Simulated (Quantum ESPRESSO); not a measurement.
# Reciprocal-lattice vectors, real-space grid and wave-function memory for a plane-wave calculation of CrTe₂

Two cutoff energies and the shape of the cell largely fix the size of a plane-wave calculation, so its cost can be estimated before it is run. The case here is CrTe₂, a layered magnetic metal, in a cell of six atoms that is long in the stacking direction. We want the number of reciprocal-lattice vectors in the density, the real-space grid that carries them, and the memory taken by the wave functions. The first attempt at the grid contains an error, which is found and corrected further on.

The cutoffs are those of a density-functional run with Quantum ESPRESSO 7.5, the PBEsol functional and GBRV ultrasoft potentials. The numbers of states and k-points are also taken from that run. Starting structures of one or more of the runs came from the Materials Project.

| quantity | symbol | value | unit | origin |
| --- | --- | --- | --- | --- |
| volume of the cell | V | 160.3 | Å³ | from the cell |
| length of cell vector 1 | ∣a_1∣ | 3.863 | Å | from the cell |
| length of cell vector 2 | ∣a_2∣ | 3.863 | Å | from the cell |
| length of cell vector 3 | ∣a_3∣ | 12.4 | Å | from the cell |
| cutoff of the wave functions | E_c | 544.2 | eV | setting of the run |
| cutoff of the density | E_ρ | 3810 | eV | setting of the run |
| potentials | set | GBRV 1.5 PBEsol | – | setting of the run |
| states at each k-point | N_b | 36 | – | computed [1] |
| irreducible k-points | N_k | 36 | – | computed [1] |
| spin channels | N_s | 2 | – | setting of the run |
| hardware | host | Intel(R) Xeon(R) Processor @ 2.70GHz, 4 processes in 4 pools of k-points | – | computed [1] |

[1] Computed: Quantum ESPRESSO 7.5, DFT, PBEsol, plane waves with GBRV 1.5 PBEsol potentials, no spin-orbit coupling.

Constants: ħ^2/2m_0 = 3.81 eV Å².

## Why the density has its own cutoff

A wave function in the crystal is a sum of plane waves,

ψ_k(r) = Σ_G c_k(G) exp[i(k + G)·r],

cut off where ħ²|k + G|²/2m₀ exceeds E_c. The density contains products ψ*ψ, hence terms exp[i(G − G′)·r]. Two vectors from a sphere of radius G_c differ by at most 2G_c. Energy goes as the square of the length, so these products need

E_ρ = 4E_c.

Ultrasoft potentials add augmentation charges near the nuclei. These vary more sharply than the products of the smooth wave functions and call for a larger ratio. Here it is

E_ρ/E_c = 3810 eV / 544.2 eV = 7.00.

## Counting the vectors

The density keeps every G with ħ²G²/2m₀ ≤ E_ρ, a sphere of radius

G_ρ = √[E_ρ/(ħ²/2m₀)] = √(3810 eV / 3.81 eV Å²) = 31.623 Å⁻¹.

Each reciprocal-lattice vector owns a volume (2π)³/V. Replacing the count of points by a ratio of volumes, which is the one approximation in this step, gives

N_G = (4π/3)G_ρ³ / [(2π)³/V] = VG_ρ³/6π².

With V in Å³ and G_ρ in Å⁻¹ the units cancel:

N_G = 160.3 × 31.623³/(6π²) = 5.069×10⁶/(6π²) = 85600.

The sphere of the wave functions is smaller in radius by the square root of the cutoff ratio, and in volume by its power 3/2. Shifting its centre by k leaves the volume unchanged, so at each k-point

N_pw = N_G/(E_ρ/E_c)^(3/2) = 85600/7.00^1.5 = 4620.

## A first attempt at the grid

Write G = m₁b₁ + m₂b₂ + m₃b₃ with integer m_i. If the index along vector i runs from −m_i to m_i, the grid needs 2m_i + 1 points in that direction. Fast Fourier transforms work best on products of small primes, so the number is raised to the next one with no prime factor above 5.

Take the reciprocal vector b₁ to have length 2π/|a₁|. The sphere then spans G_ρ/(2π/|a₁|) steps, half of them on either side of the origin:

m₁ = ½ × 31.623/(2π/3.863) = 9.721.

The integer part is 9, which asks for 19 points, raised to 20. Vector 2 has the same length and also gets 20.

Before going on to vector 3, this can be held against the count of vectors. Every G in the sphere needs its own place on the grid, so there must be at least 85600 points. A layer of 20 × 20 points would need more than 200 such layers along vector 3. But that vector is only about three times as long as the first, and the same rule would give it some 60 points. The grid would hold fewer points than the sphere has vectors, which is impossible.

## The fault and the correct grid

The halving is wrong. G_ρ is the radius of the sphere, not its width, so the steps counted were already those on one side of the origin. The length given to b₁ was wrong too: in a hexagonal cell b₁ is longer than 2π/|a₁|. The latter is the spacing of the planes on which m₁ is constant, and that spacing is what the count requires.

The bound follows without either confusion from b_i·a_j = 2πδ_ij:

G·a_i = 2πm_i.

Since |G·a_i| ≤ G_ρ|a_i| inside the sphere,

|m_i| ≤ G_ρ|a_i|/2π.

For the first two vectors,

m₁ = m₂ = 31.623 × 3.863/(2π) = 19.44.

The integer part 19 asks for 39 points. As 39 contains the factor 13, it is raised to n₁ = n₂ = 40. For the third,

m₃ = 31.623 × 12.40/(2π) = 62.41.

The integer part 62 asks for 125 points, and 125 = 5³ is allowed, so n₃ = 125.

The sphere now fills a share

f = N_G/(n₁n₂n₃) = 85600/(40 × 40 × 125) = 0.428

of the grid. Without any rounding, n_i = 2m_i = G_ρ|a_i|/π, and the share would be

f = (π/6) V/(|a₁||a₂||a₃|).

An orthogonal cell thus reaches π/6, about 0.52. The hexagonal angle brings in a factor √3/2 and lowers this to about 0.45. The result lies slightly below, as it should after rounding up to 40.

## Memory of the wave functions

Each coefficient is a complex number in double precision and takes 16 bytes. For all states, k-points and spin channels,

M_ψ = 16N_pwN_bN_kN_s = 16 × 4620 × 36 × 36 × 2 bytes.

Division by 2²⁰ bytes per MiB gives M_ψ = 183 MiB.

| quantity | by hand | reference | unit | hand value less reference |
| --- | --- | --- | --- | --- |
| vectors of the density, against the program's count | 85600 | 85739 (a) | – | −140 (−0.2 %) |
| grid along vector 1, against the grid used | 40 | 40 (a) | – | 0 |
| grid along vector 2, against the grid used | 40 | 40 (a) | – | 0 |
| grid along vector 3, against the grid used | 125 | 128 (a) | – | −3.0 |
| wave functions, beside the peak memory of the run | 183 | 1000 (a) | MiB | −817 (factor 0.18) |

(a) Full calculation, as in [1].

## What the comparison shows

The reference values are the program's own count, grid and peak memory, not measurements on the material. The number of vectors agrees to 0.2 %. Lattice points in a sphere scatter about the volume estimate, and so small a difference is consistent with that.

The grid agrees along the two short vectors and is three points too small along the long one. The program's rounding is the likely cause. A margin of one whole index in every direction is ruled out, since it would also have enlarged the 40. A demand for an even number of points would fit: of the two numbers between 125 and 128, one has the factor 7 and the other is prime. Such a demand arises when a symmetry operation includes a shift by half of a₃, but that this happened here is conjecture. The cost is only about 2 % more grid points.

The memory figures describe different things. The peak also includes grids, augmentation tables, the mixing history and work arrays, while wave functions may be kept on disk. One complex array on the grid takes only about 3 MiB, so no single array of this kind explains the gap; many arrays and tables together can. The run also used four processes, each with its own group of k-points. Such a division shares out the wave functions but repeats much of the other storage in every process. The 183 MiB is therefore the price of storing the wave functions, and too low a figure for the memory to reserve for the run.

The run (Quantum ESPRESSO's pw.x, SCF, PBEsol, spin-polarised, CrTe2, 6 atoms, k-mesh 10×10×3, cutoff 544.2 eV) took 1.9 min on 4 MPI ranks of Intel Xeon at 2.70GHz, shared host.
